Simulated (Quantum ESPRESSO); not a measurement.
# Nd L₃ ELNES/XANES of NdO (Fm-3m) from DFT, part 2 of 4

Aim: the near-edge shape at the Nd L₃ edge of NdO (Fm-3m), and what the core hole does to it.

Quantum ESPRESSO 7.5; X-ray absorption near-edge structure, plane-wave PAW LDA, one-electron final states by a Lanczos continued fraction.

So far. Step 2 (Ground state of the crystal): The mesh shows no gap, so the system is treated as a metal and the core electron is put at the Fermi level (neutral cell). Step 3 (Spectrum without a core hole, Nd atom 1): Main maxima below 30 eV (height): 4.6 eV (1.76), 16.7 eV (0.73) and 21.0 eV (0.72). At an L edge the dipole rule selects empty d (and weakly s) states on the absorber, and the strong line at the onset measures the empty part of its d band.

### 5. The atom with a core hole

Level of this step: all-electron atom with a core hole and its PAW potential, LDA, scalar-relativistic (Quantum ESPRESSO).

The frozen core must hold the hole, so the absorber gets a data set of its own.

Nd.lda-spdn-kjpaw-2pch.ld1.in

```
&input
   title='Nd', zed=60., rel=1, iswitch=3, dft='PZ',
   config='1s2 2s2 2p5 3s2 3p6 3d10 4s2 4p6 4d10 5s2 5p6 4f3.0 5d2 6s1.5 6p0.5'
/
&inputp
   file_pseudopw='Nd.lda-spdn-kjpaw-2pch.UPF', author='',
   lpaw=.true.,
   pseudotype=3,
   lloc=-1,
   rcloc=2.0,
   which_augfun='PSQ',
   rmatch_augfun_nc=.true.,
   nlcc=.true.,
   new_core_ps=.true.,
   rcore=1.1,
   tm=.true.,
   zval=12,
   lgipaw_reconstruction=.true., use_paw_as_gipaw=.true.
/
6
5S  1  0  2.00  0.00  1.40  1.70  0.0
6S  2  0  1.50  0.00  1.40  1.70  0.0
5P  2  1  6.00  0.00  1.40  1.90  0.0
6P  3  1  0.50  0.00  1.40  1.90  0.0
5D  3  2  2.00  0.00  1.40  1.80  0.0
5D  3  2  0.00  2.00  1.40  1.80  0.0
```

On the command line:

```console
$ ld1.x < Nd.lda-spdn-kjpaw-2pch.ld1.in > Nd.lda-spdn-kjpaw-2pch.ld1.out
```

The program printed:

```text
     [... banner and references ...]
PAW data will be used for GIPAW calculation
     --------------------------- All-electron run ----------------------------

     Nd
     scalar relativistic calculation

     atomic number is 60.00
     dft =PZ   lsd =0 sic =0 latt =0  beta=0.20 tr2=1.0E-14
     Exchange-correlation= PZ
                           (   1   1   0   0   0   0   0)
     mesh =1257 r(mesh) = 100.04854 a.u. xmin = -7.00 dx = 0.01250
     1 Ry =  13.60569312 eV, c = 137.03599908

     n l     nl                  e(Ry)          e(Ha)          e(eV)
     1 0     1S 1( 2.00)     -3206.2704     -1603.1352    -43623.5310
     2 0     2S 1( 2.00)      -527.3946      -263.6973     -7175.5686
     2 1     2P 1( 5.00)      -474.1439      -237.0719     -6451.0560
[...]
3 2     3D 1(10.00)       -75.9081       -37.9540     -1032.7820
[...]
4 2     4D 1(10.00)       -10.1592        -5.0796      -138.2227
[...]
final scf error:  8.3E-15 reached in  38 iterations

     Etot =  -18767.017874 Ry,   -9383.508937 Ha, -255338.286029 eV

     Ekin =   19982.276368 Ry,    9991.138184 Ha,  271872.720156 eV
     Encl =  -45525.518040 Ry,  -22762.759020 Ha, -619406.227716 eV
     Eh   =    7192.431345 Ry,    3596.215672 Ha,   97858.013688 eV
     Exc  =    -416.207547 Ry,    -208.103773 Ha,   -5662.792157 eV

     normalization and overlap integrals

     s(1S/1S) =  1.000000  <r> =   0.0236  <r2> =    0.0008  r(max) =   0.0151
     s(1S/2S) = -0.019913
     s(1S/3S) = -0.008614
     s(1S/4S) = -0.004147
[...]
s(2S/2S) =  1.000000  <r> =   0.1005  <r2> =    0.0119  r(max) =   0.0857
[...]
normalization and overlap integrals

[...]
s(3D/3D) =  1.000000  <r> =   0.2367  <r2> =    0.0659  r(max) =   0.1931
     s(3D/4D) = -0.001089
     s(3D/5D) = -0.000275
[...]
s(4S/6S) = -0.000154
[...]
s(4P/6P) = -0.000098
     s(4D/4D) =  1.000000  <r> =   0.6801  <r2> =    0.5358  r(max) =   0.6024
     s(4D/5D) = -0.000200
     s(5S/5S) =  1.000000  <r> =   1.4018  <r2> =    2.2079  r(max) =   1.2753
     s(5S/6S) = -0.000085
     s(5P/5P) =  1.000000  <r> =   1.6134  <r2> =    2.9504  r(max) =   1.4271
     s(5P/6P) = -0.000050
     s(4F/4F) =  1.000000  <r> =   0.8809  <r2> =    0.9850  r(max) =   0.6100
     s(5D/5D) =  1.000000  <r> =   2.5336  <r2> =    7.6931  r(max) =   1.9264
     s(6S/6S) =  1.000000  <r> =   3.9551  <r2> =   17.7392  r(max) =   3.3809
     s(6P/6P) =  1.000000  <r> =   5.4011  <r2> =   33.4915  r(max) =   4.4511

     ------------------------ End of All-electron run ------------------------

     ---------------------- Testing the pseudopotential ----------------------

     Nd
     scalar relativistic calculation

     atomic number is 60.00   valence charge is 12.00
     dft = SLA  PZ   NOGX NOGC   lsd =0 sic =0 latt =0  beta=0.20 tr2=1.0E-14
     mesh =1257 r(mesh) = 100.04854 xmin = -7.00 dx = 0.01250

     n l     nl             e AE (Ry)        e PS (Ry)    De AE-PS (Ry)
[...]
3 1     6P   1( 0.50)       -0.13042       -0.13042       -0.00000
     3 2     5D   1( 2.00)       -0.34301       -0.34300       -0.00002

     eps = 8.2E-17  iter =  6

     Etot =  -18767.017874 Ry,   -9383.508937 Ha, -255338.286029 eV
     Etotps =  -483.446805 Ry,    -241.723402 Ha,   -6577.628870 eV

     Ekin =     143.408474 Ry,      71.704237 Ha,    1951.171693 eV
     Encl =    -274.255085 Ry,    -137.127543 Ha,   -3731.430528 eV
     Ehrt =      63.607555 Ry,      31.803778 Ha,     865.424880 eV
     Ecxc =    -416.207749 Ry,    -208.103875 Ha,   -5662.794915 eV
     (Ecc =     -53.023801 Ry,     -26.511901 Ha,    -721.425567 eV)

     ---------------------- End of pseudopotential test ----------------------
```

Run time: 0.86 s. Hardware: 1 MPI rank of Arm Neoverse V2, shared host; peak memory 0.13 GiB.

### 6. Supercell with XCH, Nd atom 1

The holes are 6.2 Å apart. The excited electron is kept in the cell, where it fills the lowest empty states and screens the hole.

scf.in

```
&control
   calculation='scf', prefix='x', pseudo_dir='../pp', outdir='tmp', tprnfor=.true.
/
&system
   ibrav=0, nat=12, ntyp=3, nbnd=64
   ecutwfc=47, ecutrho=360
   occupations='smearing', smearing='mv', degauss=0.015
/
&electrons
   conv_thr=1.2e-07, electron_maxstep=120
   mixing_beta=0.5
/
ATOMIC_SPECIES
Nd0 1.0 Nd.lda-spdn-kjpaw-2pch.UPF
Nd 1.0 Nd.lda-spdn-kjpaw.UPF
O 1.0 O.lda-n-kjpaw.UPF
CELL_PARAMETERS angstrom
  2.52581700 5.05163400 2.52581700
  5.05163400 -2.52581700 -2.52581700
  -2.52581700 5.05163400 -2.52581700
ATOMIC_POSITIONS crystal
Nd0  0.00000000 0.00000000 0.00000000
Nd   0.50000000 0.33333333 0.16666667
Nd   0.00000000 0.66666667 0.33333333
Nd   0.00000000 0.33333333 0.66666667
Nd   0.50000000 0.66666667 0.83333333
Nd   0.50000000 0.00000000 0.50000000
O    0.75000000 0.00000000 0.75000000
O    0.25000000 0.33333333 0.91666667
O    0.75000000 0.66666667 0.08333333
O    0.75000000 0.33333333 0.41666667
O    0.25000000 0.66666667 0.58333333
O    0.25000000 0.00000000 0.25000000
K_POINTS automatic
5 5 5 0 0 0
```

On the command line:

```console
$ OMP_NUM_THREADS=1 mpirun --oversubscribe --bind-to none -np 4 pw.x -nk 4 -in scf.in > scf.out
```

The program printed:

```text
     [... banner and references ...]
[banner, memory and clock lines left out]
using ibrav=0 with symmetry is DISCOURAGED, use correct ibrav instead

     G-vector sticks info

     bravais-lattice index     =            0
     lattice parameter (alat)  =      11.6917  a.u.
     unit-cell volume          =    1304.9188 (a.u.)^3
     number of atoms/cell      =           12
     number of atomic types    =            3
     number of electrons       =       103.00
     number of Kohn-Sham states=           64
     kinetic-energy cutoff     =      47.0000  Ry
     charge density cutoff     =     360.0000  Ry
     scf convergence threshold =      1.2E-07
     mixing beta               =       0.5000
     number of iterations used =            8  plain     mixing
     Exchange-correlation= SLA  PZ   NOGX NOGC
                           (   1   1   0   0   0   0   0)

     celldm(1)=  11.691665  celldm(2)=   0.000000  celldm(3)=   0.000000
     celldm(4)=   0.000000  celldm(5)=   0.000000  celldm(6)=   0.000000

     crystal axes: (cart. coord. in units of alat)
               a(1) = (   0.408248   0.816497   0.408248 )
               a(2) = (   0.816497  -0.408248  -0.408248 )
               a(3) = (  -0.408248   0.816497  -0.408248 )

     reciprocal axes: (cart. coord. in units 2 pi/alat)
               b(1) = (  0.612372  0.612372  0.612372 )
               b(2) = (  0.816497 -0.000000 -0.816497 )
               b(3) = ( -0.204124  0.612372 -1.020621 )

     PseudoPot. #1 for Nd:     Pseudo is Projector augmented-wave + core cor, Zval = 12.0

     PseudoPot. #2 for Nd:     Pseudo is Projector augmented-wave + core cor, Zval = 11.0

[...]
iteration # 14     ecut=    47.00 Ry     beta= 0.50
     Davidson diagonalization with overlap
     ethr =  4.55E-10,  avg # of iterations =  2.7

     End of self-consistent calculation

          k = 0.0000 0.0000 0.0000 (  7149 PWs)   bands (ev):

   -27.6868 -23.7301 -23.5452 -23.5321 -23.5225 -23.4963  -8.2617  -8.1657
    -8.1510  -6.6038  -6.4435  -6.4175  -5.9164  -5.8839  -5.2518  -5.0275
    -4.8712  -4.7856  -4.6129  -4.6087  -4.5458  -4.5377  -4.3244  -4.3084
[...]
14.5281  14.6090  14.8662  14.8723  15.0526  15.2145  15.4877  15.5628
    15.6268  15.7607  16.1064  16.5803  16.7821  17.1511  17.1610  18.0070

     [... bands of 38 further k-points ...]

     the Fermi energy is    14.8245 ev

!    total energy              =   -3157.61106391 Ry
     total all-electron energy =   -115839.345672 Ry
     estimated scf accuracy    <       0.00000003 Ry
     smearing contrib. (-TS)   =      -0.00046827 Ry
     internal energy E=F+TS    =   -3157.61059564 Ry

     The total energy is F=E-TS. E is the sum of the following terms:
     one-electron contribution =     -23.05856345 Ry
     hartree contribution      =      85.11169181 Ry
     xc contribution           =    -453.26888815 Ry
     ewald contribution        =    -555.03331898 Ry
     one-center paw contrib.   =   -2211.36151687 Ry

     convergence has been achieved in  14 iterations

     Forces acting on atoms (cartesian axes, Ry/au):

     atom    1 type  1   force =     0.00000000    0.00000000    0.00000000
     atom    2 type  2   force =    -0.00674440    0.00000000    0.00674440
     atom    3 type  2   force =     0.00007749   -0.00000000   -0.00007749
[...]
atom   11 type  3   force =     0.00059184    0.00012027    0.00474209
     atom   12 type  3   force =    -0.00062908    0.00426226   -0.00062908

     Total force =     0.017644     Total SCF correction =     0.000089

     XML data file, charge density, pseudopotentials, collected wavefunctions
```

Wall time 2.7 min (4 MPI ranks); peak memory 0.35 GiB.

Energy with the hole: -1576074.589 eV, cores included.

### 7. Spectrum with XCH, Nd atom 1

The Lanczos recursion gives the spectrum without computing empty bands; each polarisation needs a run of its own on the full k mesh. xe0 is set between filled and empty states, and states below it are cut, here at the Fermi level, which holds the excited electron. The file of filecore holds the core orbital, taken from the hole-free data set.

xspectra.in

```
&input_xspectra
   calculation='xanes_dipole', edge='L3'
   prefix='x', outdir='tmp', xiabs=1, xe0=14.8245
   xonly_plot=.false., x_save_file='xanes.sav'
   xniter=3000, xcheck_conv=20, xerror=0.005
   xcoordcrys=.false., xepsilon(1)=1, xepsilon(2)=0, xepsilon(3)=0
/
&plot
   xnepoint=501, xemin=-10, xemax=70, terminator=.true., cut_occ_states=.true.
   xgamma=0.4
/
&pseudos
   filecore='../Nd.wfc'
/
&cut_occ
   cut_desmooth=0.1, cut_stepl=0.05, cut_stepu=0.05, cut_ierror=1e-5
/
4 5 5 0 0 0
```

xspectra_1.in, as its differences from xspectra.in of step 7:

```diff
@@ -5,3 +5,3 @@
    xniter=3000, xcheck_conv=20, xerror=0.005
-   xcoordcrys=.false., xepsilon(1)=1, xepsilon(2)=0, xepsilon(3)=0
+   xcoordcrys=.false., xepsilon(1)=0, xepsilon(2)=1, xepsilon(3)=0
 /
```

On the command line:

```console
$ OMP_NUM_THREADS=1 mpirun --oversubscribe --bind-to none -np 4 xspectra.x -nk 4 -in xspectra.in > xspectra.out
```

The program printed:

```text
     [... banner and references ...]
Reading input_file

     calculation: xanes_dipole

     xepsilon  [cartesian coordinates]:   1.000000   0.000000   0.000000

     xonly_plot: FALSE
        => complete calculation: Lanczos + spectrum plot

     filecore (core-wavefunction file): ../Nd.wfc

     main plot parameters:
        cut_occ_states: TRUE
        gamma_mode:  constant
        -> using xgamma [eV]:  0.40
        xemin [eV]: -10.00
        xemax [eV]:  70.00
        xnepoint:  501
        xe0 [eV]:  14.824500 (energy zero read in input file)

     WARNING: variable ef_r is obsolete

                      Reading SCF save directory: x.save

     tmp/x.save/

     Exchange-correlation= PZ
                           (   1   1   0   0   0   0   0)

     G-vector sticks info

                           Getting the Fermi energy

     From SCF save directory:
        ehomo [eV]:   15.1784 (highest occupied level)
        elumo [eV]:   15.1915 (lowest occupied level)
        ef    [eV]:   15.1784

     -> ef (in eV) will be written in x_save_file

                           Energy zero of the spectrum

     -> ef will NOT be used as energy zero of the spectrum
       (because xe0 read in input file)

     G-vector sticks info

     bravais-lattice index     =            0
     lattice parameter (alat)  =      11.6917  a.u.
     unit-cell volume          =    1304.9188 (a.u.)^3
     number of atoms/cell      =           12
     number of atomic types    =            3
     number of electrons       =       103.00
     number of Kohn-Sham states=           64
     kinetic-energy cutoff     =      47.0000  Ry
     charge density cutoff     =     360.0000  Ry
     Exchange-correlation= PZ
                           (   1   1   0   0   0   0   0)

     celldm(1)=  11.691665  celldm(2)=   0.000000  celldm(3)=   0.000000
     celldm(4)=   0.000000  celldm(5)=   0.000000  celldm(6)=   0.000000

     crystal axes: (cart. coord. in units of alat)
               a(1) = (   0.408248   0.816497   0.408248 )
               a(2) = (   0.816497  -0.408248  -0.408248 )
               a(3) = (  -0.408248   0.816497  -0.408248 )

     reciprocal axes: (cart. coord. in units 2 pi/alat)
               b(1) = (  0.612372  0.612372  0.612372 )
               b(2) = (  0.816497 -0.000000 -0.816497 )
               b(3) = ( -0.204124  0.612372 -1.020621 )

     PseudoPot. #1 for Nd:     Pseudo is Projector augmented-wave + core cor, Zval = 12.0

     PseudoPot. #2 for Nd:     Pseudo is Projector augmented-wave + core cor, Zval = 11.0

     ../pp/O.lda-n-kjpaw.UPF
     Pseudo is Projector augmented-wave + core cor, Zval =  6.0
     Shape of augmentation charge: PSQ
     Using radial grid of 1095 points,  4 beta functions with:
                l(1) =   0
                l(2) =   0
                l(3) =   1
                l(4) =   1
     Q(r) pseudized with 0 coefficients

     atomic species   valence    mass     pseudopotential
     Nd0              12.00     1.00000     Nd( 1.00)
     Nd               11.00     1.00000     Nd( 1.00)
     O                 6.00     1.00000     O ( 1.00)

      4 Sym. Ops., with inversion, found

   Cartesian axes

     site n.     atom                  positions (alat units)
         1        Nd0    tau(   1) = (   0.0000000   0.0000000   0.0000000  )
         2        Nd     tau(   2) = (   0.4082483   0.4082483   0.0000000  )
         3        Nd     tau(   3) = (   0.4082483  -0.0000000  -0.4082483  )
         4        Nd     tau(   4) = (  -0.0000000   0.4082483  -0.4082483  )
         5        Nd     tau(   5) = (   0.4082483   0.8164966  -0.4082483  )
         6        Nd     tau(   6) = (   0.0000000   0.8164966   0.0000000  )
         7        O      tau(   7) = (  -0.0000000   1.2247449  -0.0000000  )
         8        O      tau(   8) = (  -0.0000000   0.8164966  -0.4082483  )
         9        O      tau(   9) = (   0.8164966   0.4082483   0.0000000  )
        10        O      tau(  10) = (   0.4082483   0.8164966   0.0000000  )
        11        O      tau(  11) = (   0.4082483   0.4082483  -0.4082483  )
        12        O      tau(  12) = (   0.0000000   0.4082483   0.0000000  )

     number of k points=   100  Marzari-Vanderbilt smearing, width (Ry)=  0.0150

     Number of k-points >= 100: set verbosity='high' to print them.

     Dense  grid:   150605 G-vectors     FFT dimensions: (  72,  72,  72)

     Smooth grid:    56765 G-vectors     FFT dimensions: (  54,  54,  54)

     The potential is recalculated from file :
     tmp/x.save/charge-density

     Starting wfcs are  102 atomic wfcs
     Checking if some PAW data can be deallocated...

               Reading core wavefunction file for the absorbing atom

     ../Nd.wfc successfully read

                              Attributing the PAW radii
                     for the absorbing atom [units: Bohr radius]

        PAW proj 1: r_paw(l= 0)= 2.55  (1.5*r_cut)
        PAW proj 2: r_paw(l= 0)= 2.55  (1.5*r_cut)
        PAW proj 3: r_paw(l= 1)= 2.85  (1.5*r_cut)
        PAW proj 4: r_paw(l= 1)= 2.85  (1.5*r_cut)
        PAW proj 5: r_paw(l= 2)= 2.70  (1.5*r_cut)
        PAW proj 6: r_paw(l= 2)= 2.70  (1.5*r_cut)

        NB: The calculation will not necessary use all these r_paw values.
            - For a edge in the electric-dipole approximation,
              only the r_paw(l=1) values are used.
            - For a K edge in the electric-quadrupole approximation,
              only the r_paw(l=2) values are used.

            - For a L2 or L3 edge in the electric-quadrupole approximation,

              all projectors (s, p and d) are used.

                          Starting XANES calculation
                     in the electric dipole approximation
     Method of calculation based on the Lanczos recursion algorithm
        - STEP 1: Construction of a kpoint-dependent Lanczos basis,
          in which the Hamiltonian is tridiagonal (each 'iter'
          corresponds to the calculation of one more Lanczos vector)
        - STEP 2: Calculation of the cross-section as a continued fraction
          averaged over the k-points.

     ... Begin STEP 1 ...

        Radial transition matrix element(s) used in the calculation of the
        initial vector of the Lanczos basis (|tilde{phi}_abs> normalized)
l =  2    Radial matrix element proj. ( 1)=    0.00881510
l =  2    Radial matrix element proj. ( 2)=    0.01250230
l =  0    Radial matrix element proj. ( 1)=    0.00255922
l =  0    Radial matrix element proj. ( 2)=    0.00286470
NB: the    25 k-point are not all listed below because npool=  4

               Lanczos Number                 1  of            4

        |-------------------------------------------------------------
        ! k-point #     1:  ( 0.0000,  0.0000,  0.0000),  0.0200,   1
        |-------------------------------------------------------------
        |   Norm of the initial Lanczos vector: 0.68444620E-02
        |   Estimated error at iter     20:   1.00640378
        |   Estimated error at iter     40:   0.33707006
        |   Estimated error at iter     60:   0.26345592
        |   Estimated error at iter     80:   0.15901250
        |   Estimated error at iter    100:   0.24880980
[...]
!   => CONVERGED at iter    580 with error=  0.00209917
        |-------------------------------------------------------------
        ! k-point #     2:  (-0.0408,  0.1225, -0.2041),  0.0200,   1
        |-------------------------------------------------------------
        |   Norm of the initial Lanczos vector: 0.68444410E-02
[...]
|   Estimated error at iter    560:   0.00632217
        |   Estimated error at iter    580:   0.00821199
        |   Estimated error at iter    600:   0.00727916
        !   => CONVERGED at iter    620 with error=  0.00454209
        |-------------------------------------------------------------
     [... 97 further k-points ...]
        ! k-point #    25:  ( 0.4899,  0.4899, -1.4697),  0.0200,   1
        |-------------------------------------------------------------
        |   Norm of the initial Lanczos vector: 0.68444176E-02

     Results of STEP 1 successfully written in x_save_file
     x_save_file name:
     ->  xanes.sav
     x_save_file version:  2

     ... End STEP 1 ...

     ... Begin STEP 2 ...

     The spectrum is calculated using the following parameters:
        xe0 [eV]:   14.8245
        the occupied states are elimintate from the spectrum
        xemin [eV]: -10.00
        xemax [eV]:  70.00
        xnepoint:  501
        constant broadening parameter [eV]:    0.400
        Core level energy [eV]:  -6208.
         (from electron binding energy of neutral atoms in X-ray data booklet)

     Cross-section successfully written in xanes.dat

     ... End STEP 2 ...

                                END JOB XSpectra
```

It took 13 min on 4 MPI ranks; peak memory 0.2 GiB.

The Nd L₃ spectrum, Nd atom 1, excited-electron core hole (neutral cell) (energy from the energy zero of the input (xe0, at the border of filled and empty states); intensity scaled to a mean of 1 over the first 20 eV; folded afterwards to Lorentzian half width 1.82 eV; the points at xe0, where the cut of filled states can leave a spike, are interpolated):

| E (eV) | intensity |
| --- | --- |
| -2.0 | 0.43 |
| -1.5 | 0.52 |
| -1.0 | 0.65 |
| -0.5 | 0.81 |
| 0.0 | 1.01 |
| 0.5 | 1.22 |
| 1.0 | 1.44 |
| 1.5 | 1.66 |
| 2.0 | 1.86 |
| 2.5 | 2.00 |
| 3.0 | 2.04 |
| 3.5 | 1.97 |
| 4.0 | 1.83 |
| 4.5 | 1.67 |
| 5.0 | 1.51 |
| 5.5 | 1.36 |
| 6.0 | 1.21 |
| 6.5 | 1.08 |
| 7.0 | 0.96 |
| 7.5 | 0.87 |
| 8.0 | 0.80 |
| 8.5 | 0.75 |
| 9.0 | 0.72 |
| 9.5 | 0.70 |
| 10.0 | 0.69 |
| 10.5 | 0.68 |
| 11.0 | 0.69 |
| 11.5 | 0.70 |
| 12.0 | 0.70 |
| 12.5 | 0.69 |
| 13.0 | 0.67 |
| 13.5 | 0.65 |
| 14.0 | 0.64 |
| 14.5 | 0.64 |
| 15.0 | 0.65 |
| 15.5 | 0.67 |
| 16.0 | 0.69 |
| 16.5 | 0.69 |
| 17.0 | 0.69 |
| 17.5 | 0.68 |
| 18.0 | 0.67 |
| 18.5 | 0.67 |
| 19.0 | 0.67 |
| 19.5 | 0.67 |
| 20.0 | 0.67 |
| 20.5 | 0.68 |
| 21.0 | 0.68 |
| 21.5 | 0.68 |
| 22.0 | 0.68 |
| 22.5 | 0.67 |
| 23.0 | 0.67 |
| 23.5 | 0.66 |
| 24.0 | 0.66 |
| 24.5 | 0.66 |
| 25.0 | 0.66 |
| 25.5 | 0.66 |
| 26.0 | 0.68 |
| 26.5 | 0.70 |
| 27.0 | 0.73 |
| 27.5 | 0.78 |
| 28.0 | 0.82 |
| 28.5 | 0.87 |
| 29.0 | 0.91 |
| 29.5 | 0.93 |
| 30.0 | 0.95 |
| 30.5 | 0.95 |
| 31.0 | 0.94 |
| 31.5 | 0.93 |
| 32.0 | 0.92 |

Main maxima below 30 eV (height): 3.0 eV (2.05). 

[end of part 2 of 4]

[Banner, clock and machine lines of the logs are left out without a mark of their own.]

[Logs are printed without paths, hosts, clocks, repeated set-up lines and the standing remarks that a program may print on its own settings, such as how far it seeks lower states.]

[Hosts, paths, dates, database ids (printed as entryN), source tags and the programs' standing remarks are cut or masked in the printed files.]

[Lists of maxima count a maximum above −3 eV only where it reaches 4 % of the highest in the window and stands out from its surroundings by 2 % of it (1.5 % where it reaches 55 %); shoulders and weaker maxima are passed over, and of the rest the first, up to two pre-edge ones and the few strongest are named.]
